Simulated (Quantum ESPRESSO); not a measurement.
## CaMn2P2: a ladder in the functional

Aim: see how far moments and order energies of CaMn2P2 move with the functional, and what each rung costs.

Program: Quantum ESPRESSO 7.5. Level of theory: LDA; plane waves with GBRV 1.5 LDA potentials, no spin-orbit coupling (settings of the first rung). Results are calculated unless marked as measured.

## 1. Set-up

It takes space group P-3m1 (No. 164, trigonal). The conventional cell has a = 3.795 Å, b = 3.795 Å, c = 6.782 Å, α = 90.00°, β = 90.00°, γ = 120.00°. Ca has 6 P at 2.91 Å nearest. Nearest to Mn lie 4 P at 2.27 to 2.30 Å. P has 4 Mn at 2.27 to 2.30 Å and 3 Ca at 2.91 Å nearest. Farther neighbours are not listed.

The cell comes from Materials Project 2023-11-01, a database of computed structures, and need not be the stable phase.

## 2. Rung 1, start ferro ++

The input, pw.in:

```
&CONTROL
  calculation = 'scf'
  prefix = 'pwscf'
  outdir = './tmp'
  pseudo_dir = './pseudo'
  disk_io = 'nowf'
/
&SYSTEM
  ibrav = 0
  nat = 5
  ntyp = 3
  ecutwfc = 40
  ecutrho = 280
  nbnd = 38
  occupations = 'smearing'
  smearing = 'fd'
  degauss = 0.00734986
  nspin = 2
  starting_magnetization(1) = 0
  starting_magnetization(2) = 0.2333
  starting_magnetization(3) = 0
/
&ELECTRONS
  conv_thr = 1d-08
  electron_maxstep = 150
  mixing_beta = 0.3
/
ATOMIC_SPECIES
Ca     40.0780 ca_lda_v1.uspp.F.UPF
Mn     54.9380 mn_lda_v1.5.uspp.F.UPF
P      30.9738 p_lda_v1.5.uspp.F.UPF
CELL_PARAMETERS angstrom
   3.7945547274    0.0000000000    0.0000000000
  -1.8972773637    3.2861807900    0.0000000000
   0.0000000000    0.0000000000    6.7817440000
ATOMIC_POSITIONS crystal
Ca      0.0000000000    0.0000000000    0.0000000000
Mn      0.3333333300    0.6666666700    0.6166500000
Mn      0.6666666700    0.3333333300    0.3833500000
P       0.6666666700    0.3333333300    0.7180050000
P       0.3333333300    0.6666666700    0.2819950000
K_POINTS automatic
8 8 4 0 0 0
```

On the command line:

```console
$ OMP_NUM_THREADS=1 mpirun -n 2 pw.x -nk 2 -in pw.in > pw.out
```

Log:

```text
Program PWSCF v.7.5 starts

     Message from routine setup:
     using ibrav=0 with symmetry is DISCOURAGED, use correct ibrav instead

     K-points division:     npool     =       2
     Subspace diagonalization in iterative solution of the eigenvalue problem:

     bravais-lattice index     =            0
     lattice parameter (alat)  =       7.1707  a.u.
     unit-cell volume          =     570.6769 (a.u.)^3
     number of atoms/cell      =            5
     number of atomic types    =            3
     number of electrons       =        50.00
     number of Kohn-Sham states=           38
     kinetic-energy cutoff     =      40.0000  Ry
     charge density cutoff     =     280.0000  Ry
     scf convergence threshold =      1.0E-08
     mixing beta               =       0.3000
     number of iterations used =            8  plain     mixing
     Exchange-correlation=  SLA  PZ   NOGX NOGC
                           (   1   1   0   0   0   0   0)

     celldm(1)=   7.170669  celldm(2)=   0.000000  celldm(3)=   0.000000
     celldm(4)=   0.000000  celldm(5)=   0.000000  celldm(6)=   0.000000

     crystal axes: (cart. coord. in units of alat)
               a(1) = (   1.000000   0.000000   0.000000 )
               a(2) = (  -0.500000   0.866025   0.000000 )
               a(3) = (   0.000000   0.000000   1.787231 )

     reciprocal axes: (cart. coord. in units 2 pi/alat)
               b(1) = (  1.000000  0.577350 -0.000000 )
               b(2) = (  0.000000  1.154701  0.000000 )
               b(3) = (  0.000000 -0.000000  0.559525 )

     PseudoPot. # 1 for Ca read from file:
     ca_lda_v1.uspp.F.UPF
     Pseudo is Ultrasoft + core correction, Zval = 10.0

     PseudoPot. # 2 for Mn read from file:
     mn_lda_v1.5.uspp.F.UPF
     Pseudo is Ultrasoft + core correction, Zval = 15.0

     PseudoPot. # 3 for P  read from file:
     p_lda_v1.5.uspp.F.UPF
     Pseudo is Ultrasoft + core correction, Zval =  5.0

     atomic species   valence    mass     pseudopotential
     Ca               10.00    40.07800     Ca( 1.00)
     Mn               15.00    54.93800     Mn( 1.00)
     P                 5.00    30.97380     P ( 1.00)

     Starting magnetic structure
     atomic species   magnetization
     Ca              0.000
     Mn              0.233
     P               0.000

     12 Sym. Ops., with inversion, found

   Cartesian axes

     site n.     atom                  positions (alat units)
         1        Ca     tau(   1) = (   0.0000000   0.0000000   0.0000000  )
         2        Mn     tau(   2) = (  -0.0000000   0.5773503   1.1020957  )
         3        Mn     tau(   3) = (   0.5000000   0.2886751   0.6851348  )
         4        P      tau(   4) = (   0.5000000   0.2886751   1.2832404  )
         5        P      tau(   5) = (  -0.0000000   0.5773503   0.5039901  )

     number of k points=    35  Fermi-Dirac smearing, width (Ry)=  0.0073
                       cart. coord. in units 2pi/alat
        k(    1) = (   0.0000000   0.0000000   0.0000000), wk =   0.0039062
        k(    2) = (   0.0000000   0.0000000   0.1398812), wk =   0.0078125
        k(    3) = (   0.0000000   0.0000000  -0.2797625), wk =   0.0039062
        k(    4) = (   0.0000000   0.1443376   0.0000000), wk =   0.0234375
        k(    5) = (   0.0000000   0.1443376   0.1398812), wk =   0.0234375
        [... 30 further k-points ...]

     Dense  grid:    44991 G-vectors     FFT dimensions: (  40,  40,  72)

     Smooth grid:    19485 G-vectors     FFT dimensions: (  30,  30,  54)

     Check: negative core charge=   -0.000031
     Generating pointlists ...
     new r_m :   0.3161 (alat units)  2.2669 (a.u.) for type    1
     new r_m :   0.2467 (alat units)  1.7691 (a.u.) for type    2
     new r_m :   0.2467 (alat units)  1.7691 (a.u.) for type    3

     Initial potential from superposition of free atoms

     starting charge      48.9948, renormalised to      50.0000
     Starting wfcs are   44 randomized atomic wfcs

     Self-consistent Calculation

     iteration #  1     ecut=    40.00 Ry     beta= 0.30
     Davidson diagonalization with overlap
     ethr =  1.00E-02,  avg # of iterations =  3.7

     total energy              =    -528.26642135 Ry
     estimated scf accuracy    <       1.68860813 Ry

     total magnetization       =     4.25 Bohr mag/cell
     absolute magnetization    =     4.66 Bohr mag/cell

     iteration #  2     ecut=    40.00 Ry     beta= 0.30
     Davidson diagonalization with overlap
     ethr =  3.38E-03,  avg # of iterations =  2.5

     total energy              =    -528.41132075 Ry
     estimated scf accuracy    <       1.59896487 Ry

     total magnetization       =     4.25 Bohr mag/cell
     absolute magnetization    =     4.81 Bohr mag/cell

     [... further iterations left out ...]

     iteration # 14     ecut=    40.00 Ry     beta= 0.30
     Davidson diagonalization with overlap
     ethr =  5.06E-11,  avg # of iterations =  3.2

     total energy              =    -528.67940674 Ry
     estimated scf accuracy    <       0.00000002 Ry

     total magnetization       =     3.37 Bohr mag/cell
     absolute magnetization    =     3.76 Bohr mag/cell

     iteration # 15     ecut=    40.00 Ry     beta= 0.30
     Davidson diagonalization with overlap
     ethr =  3.13E-11,  avg # of iterations =  2.2

     Magnetic moment per site  (integrated on atomic sphere of radius R)
     atom   1 (R=0.316)  charge=  8.3642  magn= -0.0045
     atom   2 (R=0.247)  charge= 12.8684  magn=  1.6117
     atom   3 (R=0.247)  charge= 12.8684  magn=  1.6117
     atom   4 (R=0.247)  charge=  2.6862  magn= -0.0581
     atom   5 (R=0.247)  charge=  2.6862  magn= -0.0581

     End of self-consistent calculation

     [... lines left out ...]
     the Fermi energy is    10.7061 ev

!    total energy              =    -528.67940675 Ry
     estimated scf accuracy    <          4.3E-10 Ry
     smearing contrib. (-TS)   =      -0.00925928 Ry
     internal energy E=F+TS    =    -528.67014747 Ry

     The total energy is F=E-TS. E is the sum of the following terms:
     one-electron contribution =    -340.96953416 Ry
     hartree contribution      =     188.71987312 Ry
     xc contribution           =     -76.24937878 Ry
     ewald contribution        =    -300.17110763 Ry

     total magnetization       =     3.37 Bohr mag/cell
     absolute magnetization    =     3.76 Bohr mag/cell

     convergence has been achieved in  15 iterations

=------------------------------------------------------------------------------=
   JOB DONE.
=------------------------------------------------------------------------------=
```

Wall time 88 s (2 MPI ranks of Intel Xeon 6975P-C (Granite Rapids), shared host); peak memory 0.41 GiB.

Spin moment in the atom's sphere by atom:

```tsv
atom	spin moment in the atom's sphere (μB)
Ca1	0.00
Mn2	1.61
Mn3	1.61
P4	-0.06
P5	-0.06
```

Read from the output:

```
magnetization : 3.366 μB
final state   : ferromagnetic
```

## 3. Rung 1, start antiferro +-

Edit pw.in of step 2 so:

```diff
@@ -10,6 +10,6 @@
   nat = 5
-  ntyp = 3
+  ntyp = 4
   ecutwfc = 40
   ecutrho = 280
-  nbnd = 38
+  nbnd = 34
   occupations = 'smearing'
@@ -20,3 +20,4 @@
   starting_magnetization(2) = 0.2333
-  starting_magnetization(3) = 0
+  starting_magnetization(3) = -0.2333
+  starting_magnetization(4) = 0
 /
@@ -29,3 +30,4 @@
 Ca     40.0780 ca_lda_v1.uspp.F.UPF
-Mn     54.9380 mn_lda_v1.5.uspp.F.UPF
+Mn1    54.9380 mn_lda_v1.5.uspp.F.UPF
+Mn2    54.9380 mn_lda_v1.5.uspp.F.UPF
 P      30.9738 p_lda_v1.5.uspp.F.UPF
@@ -37,4 +39,4 @@
 Ca      0.0000000000    0.0000000000    0.0000000000
-Mn      0.3333333300    0.6666666700    0.6166500000
-Mn      0.6666666700    0.3333333300    0.3833500000
+Mn1     0.3333333300    0.6666666700    0.6166500000
+Mn2     0.6666666700    0.3333333300    0.3833500000
 P       0.6666666700    0.3333333300    0.7180050000
```

Log:

```text
     [... lines left out ...]
Program PWSCF v.7.5 starts
     [... lines left out ...]
     number of atoms/cell      =            5
     [... lines left out ...]
     number of electrons       =        50.00
     number of Kohn-Sham states=           34
     kinetic-energy cutoff     =      40.0000  Ry
     charge density cutoff     =     280.0000  Ry
     scf convergence threshold =      1.0E-08
     [... lines left out ...]
      6 Sym. Ops. (no inversion) found
     [... lines left out ...]
     number of k points=    35  Fermi-Dirac smearing, width (Ry)=  0.0073
     [... lines left out ...]
     iteration # 17     ecut=    40.00 Ry     beta= 0.30
     [... lines left out ...]
     Magnetic moment per site  (integrated on atomic sphere of radius R)
     atom   1 (R=0.316)  charge=  8.3610  magn= -0.0000
     atom   2 (R=0.247)  charge= 12.8662  magn=  1.8932
     atom   3 (R=0.247)  charge= 12.8662  magn= -1.8929
     atom   4 (R=0.247)  charge=  2.6972  magn= -0.0191
     atom   5 (R=0.247)  charge=  2.6972  magn=  0.0191
     [... lines left out ...]
     the Fermi energy is    10.6976 ev
!    total energy              =    -528.67620285 Ry
     estimated scf accuracy    <          2.5E-09 Ry
     smearing contrib. (-TS)   =      -0.01106247 Ry
     [... lines left out ...]
     total magnetization       =     0.00 Bohr mag/cell
     absolute magnetization    =     4.43 Bohr mag/cell
     convergence has been achieved in  17 iterations
```

Run time: 96 s. Hardware: 2 MPI ranks; peak memory 0.4 GiB.

Spin moment in the atom's sphere by atom:

```tsv
atom	spin moment in the atom's sphere (μB)
Ca1	0.00
Mn2	1.89
Mn3	-1.89
P4	-0.02
P5	0.02
```

Read from the output:

```
magnetization : 0 μB
final state   : antiferromagnetic
```

## 4. Rung 2, start ferro ++

The input, pw.in:

```
&CONTROL
  calculation = 'scf'
  prefix = 'pwscf'
  outdir = './tmp'
  pseudo_dir = './pseudo'
  disk_io = 'nowf'
/
&SYSTEM
  ibrav = 0
  nat = 5
  ntyp = 3
  ecutwfc = 40
  ecutrho = 280
  nbnd = 38
  occupations = 'smearing'
  smearing = 'fd'
  degauss = 0.00734986
  nspin = 2
  starting_magnetization(1) = 0
  starting_magnetization(2) = 0.2333
  starting_magnetization(3) = 0
/
&ELECTRONS
  conv_thr = 1d-08
  electron_maxstep = 150
  mixing_beta = 0.3
/
ATOMIC_SPECIES
Ca     40.0780 ca_pbesol_v1.uspp.F.UPF
Mn     54.9380 mn_pbesol_v1.5.uspp.F.UPF
P      30.9738 p_pbesol_v1.5.uspp.F.UPF
CELL_PARAMETERS angstrom
   3.7945547274    0.0000000000    0.0000000000
  -1.8972773637    3.2861807900    0.0000000000
   0.0000000000    0.0000000000    6.7817440000
ATOMIC_POSITIONS crystal
Ca      0.0000000000    0.0000000000    0.0000000000
Mn      0.3333333300    0.6666666700    0.6166500000
Mn      0.6666666700    0.3333333300    0.3833500000
P       0.6666666700    0.3333333300    0.7180050000
P       0.3333333300    0.6666666700    0.2819950000
K_POINTS automatic
8 8 4 0 0 0
```

Log:

```text
     [... lines left out ...]
Program PWSCF v.7.5 starts
     [... lines left out ...]
     number of atoms/cell      =            5
     [... lines left out ...]
     number of electrons       =        50.00
     number of Kohn-Sham states=           38
     kinetic-energy cutoff     =      40.0000  Ry
     charge density cutoff     =     280.0000  Ry
     scf convergence threshold =      1.0E-08
     [... lines left out ...]
     12 Sym. Ops., with inversion, found
     [... lines left out ...]
     number of k points=    35  Fermi-Dirac smearing, width (Ry)=  0.0073
     [... lines left out ...]
     iteration # 14     ecut=    40.00 Ry     beta= 0.30
     [... lines left out ...]
     Magnetic moment per site  (integrated on atomic sphere of radius R)
     atom   1 (R=0.316)  charge=  8.3566  magn= -0.0039
     atom   2 (R=0.247)  charge= 12.8521  magn=  1.8286
     atom   3 (R=0.247)  charge= 12.8521  magn=  1.8286
     atom   4 (R=0.247)  charge=  2.6789  magn= -0.0751
     atom   5 (R=0.247)  charge=  2.6789  magn= -0.0751
     [... lines left out ...]
     the Fermi energy is    10.8977 ev
!    total energy              =    -528.22295650 Ry
     estimated scf accuracy    <          3.2E-09 Ry
     smearing contrib. (-TS)   =      -0.00826400 Ry
     [... lines left out ...]
     total magnetization       =     3.80 Bohr mag/cell
     absolute magnetization    =     4.30 Bohr mag/cell
     convergence has been achieved in  14 iterations
```

Run time: 78 s. Hardware: 2 MPI ranks; peak memory 0.41 GiB; 2.6 min of CPU time.

This step gave:

```yaml
magnetization: 3.798 μB
final_state: ferromagnetic
largest_moment: 1.829 μB
```

## 5. Rung 2, start antiferro +-

Edit pw.in of step 4 so:

```diff
@@ -10,6 +10,6 @@
   nat = 5
-  ntyp = 3
+  ntyp = 4
   ecutwfc = 40
   ecutrho = 280
-  nbnd = 38
+  nbnd = 34
   occupations = 'smearing'
@@ -20,3 +20,4 @@
   starting_magnetization(2) = 0.2333
-  starting_magnetization(3) = 0
+  starting_magnetization(3) = -0.2333
+  starting_magnetization(4) = 0
 /
@@ -29,3 +30,4 @@
 Ca     40.0780 ca_pbesol_v1.uspp.F.UPF
-Mn     54.9380 mn_pbesol_v1.5.uspp.F.UPF
+Mn1    54.9380 mn_pbesol_v1.5.uspp.F.UPF
+Mn2    54.9380 mn_pbesol_v1.5.uspp.F.UPF
 P      30.9738 p_pbesol_v1.5.uspp.F.UPF
@@ -37,4 +39,4 @@
 Ca      0.0000000000    0.0000000000    0.0000000000
-Mn      0.3333333300    0.6666666700    0.6166500000
-Mn      0.6666666700    0.3333333300    0.3833500000
+Mn1     0.3333333300    0.6666666700    0.6166500000
+Mn2     0.6666666700    0.3333333300    0.3833500000
 P       0.6666666700    0.3333333300    0.7180050000
```

Log:

```text
     [... lines left out ...]
Program PWSCF v.7.5 starts
     [... lines left out ...]
     number of atoms/cell      =            5
     [... lines left out ...]
     number of electrons       =        50.00
     number of Kohn-Sham states=           34
     kinetic-energy cutoff     =      40.0000  Ry
     charge density cutoff     =     280.0000  Ry
     scf convergence threshold =      1.0E-08
     [... lines left out ...]
      6 Sym. Ops. (no inversion) found
     [... lines left out ...]
     number of k points=    35  Fermi-Dirac smearing, width (Ry)=  0.0073
     [... lines left out ...]
     iteration # 17     ecut=    40.00 Ry     beta= 0.30
     [... lines left out ...]
     Magnetic moment per site  (integrated on atomic sphere of radius R)
     atom   1 (R=0.316)  charge=  8.3529  magn= -0.0000
     atom   2 (R=0.247)  charge= 12.8471  magn=  2.3016
     atom   3 (R=0.247)  charge= 12.8471  magn= -2.3017
     atom   4 (R=0.247)  charge=  2.6966  magn= -0.0228
     atom   5 (R=0.247)  charge=  2.6967  magn=  0.0228
     [... lines left out ...]
     the Fermi energy is    10.9682 ev
!    total energy              =    -528.22412542 Ry
     estimated scf accuracy    <          3.1E-09 Ry
     smearing contrib. (-TS)   =      -0.00925889 Ry
     [... lines left out ...]
     total magnetization       =    -0.00 Bohr mag/cell
     absolute magnetization    =     5.44 Bohr mag/cell
     convergence has been achieved in  17 iterations
```

Run time: 93 s. Hardware: 2 MPI ranks; peak memory 0.4 GiB.

Numbers from this step:

- magnetization: 0 μB
- final state: antiferromagnetic
- largest moment: 2.302 μB

## 6. Rung 3, start ferro ++

The input, pw.in:

```
&CONTROL
  calculation = 'scf'
  prefix = 'pwscf'
  outdir = './tmp'
  pseudo_dir = './pseudo'
  disk_io = 'nowf'
/
&SYSTEM
  ibrav = 0
  nat = 5
  ntyp = 3
  ecutwfc = 40
  ecutrho = 280
  nbnd = 38
  occupations = 'smearing'
  smearing = 'fd'
  degauss = 0.00734986
  nspin = 2
  starting_magnetization(1) = 0
  starting_magnetization(2) = 0.2333
  starting_magnetization(3) = 0
/
&ELECTRONS
  conv_thr = 1d-08
  electron_maxstep = 150
  mixing_beta = 0.3
/
ATOMIC_SPECIES
Ca     40.0780 ca_pbe_v1.uspp.F.UPF
Mn     54.9380 mn_pbe_v1.5.uspp.F.UPF
P      30.9738 p_pbe_v1.5.uspp.F.UPF
CELL_PARAMETERS angstrom
   3.7945547274    0.0000000000    0.0000000000
  -1.8972773637    3.2861807900    0.0000000000
   0.0000000000    0.0000000000    6.7817440000
ATOMIC_POSITIONS crystal
Ca      0.0000000000    0.0000000000    0.0000000000
Mn      0.3333333300    0.6666666700    0.6166500000
Mn      0.6666666700    0.3333333300    0.3833500000
P       0.6666666700    0.3333333300    0.7180050000
P       0.3333333300    0.6666666700    0.2819950000
K_POINTS automatic
8 8 4 0 0 0
```

Log:

```text
     [... lines left out ...]
Program PWSCF v.7.5 starts
     [... lines left out ...]
     number of atoms/cell      =            5
     [... lines left out ...]
     number of electrons       =        50.00
     number of Kohn-Sham states=           38
     kinetic-energy cutoff     =      40.0000  Ry
     charge density cutoff     =     280.0000  Ry
     scf convergence threshold =      1.0E-08
     [... lines left out ...]
     12 Sym. Ops., with inversion, found
     [... lines left out ...]
     number of k points=    35  Fermi-Dirac smearing, width (Ry)=  0.0073
     [... lines left out ...]
     iteration # 14     ecut=    40.00 Ry     beta= 0.30
     [... lines left out ...]
     Magnetic moment per site  (integrated on atomic sphere of radius R)
     atom   1 (R=0.316)  charge=  8.3554  magn= -0.0017
     atom   2 (R=0.247)  charge= 12.8533  magn=  1.8899
     atom   3 (R=0.247)  charge= 12.8533  magn=  1.8899
     atom   4 (R=0.247)  charge=  2.6929  magn= -0.0800
     atom   5 (R=0.247)  charge=  2.6929  magn= -0.0800
     [... lines left out ...]
     the Fermi energy is    11.0410 ev
!    total energy              =    -528.63753981 Ry
     estimated scf accuracy    <          4.5E-09 Ry
     smearing contrib. (-TS)   =      -0.00813394 Ry
     [... lines left out ...]
     total magnetization       =     3.92 Bohr mag/cell
     absolute magnetization    =     4.46 Bohr mag/cell
     convergence has been achieved in  14 iterations
```

It took 82 s on 2 MPI ranks; peak memory 0.35 GiB.

This step gave:

```yaml
magnetization: 3.925 μB
final_state: ferromagnetic
largest_moment: 1.890 μB
```

(Part 1 of 2 ends here.)

[Logs and program files are shortened in this print: banners, set-up blocks, solver, clock and traceback lines can be left out without a mark of their own.]

[Logs are printed without paths, hosts, clocks, repeated set-up lines and the standing remarks that a program may print on its own settings, such as how far it seeks lower states.]

[Hosts, paths, dates, database ids (printed as entryN), source tags and the programs' standing remarks are cut or masked in the printed files.]

[Where a cell is said to come from a database of computed structures, the database is the Materials Project.]
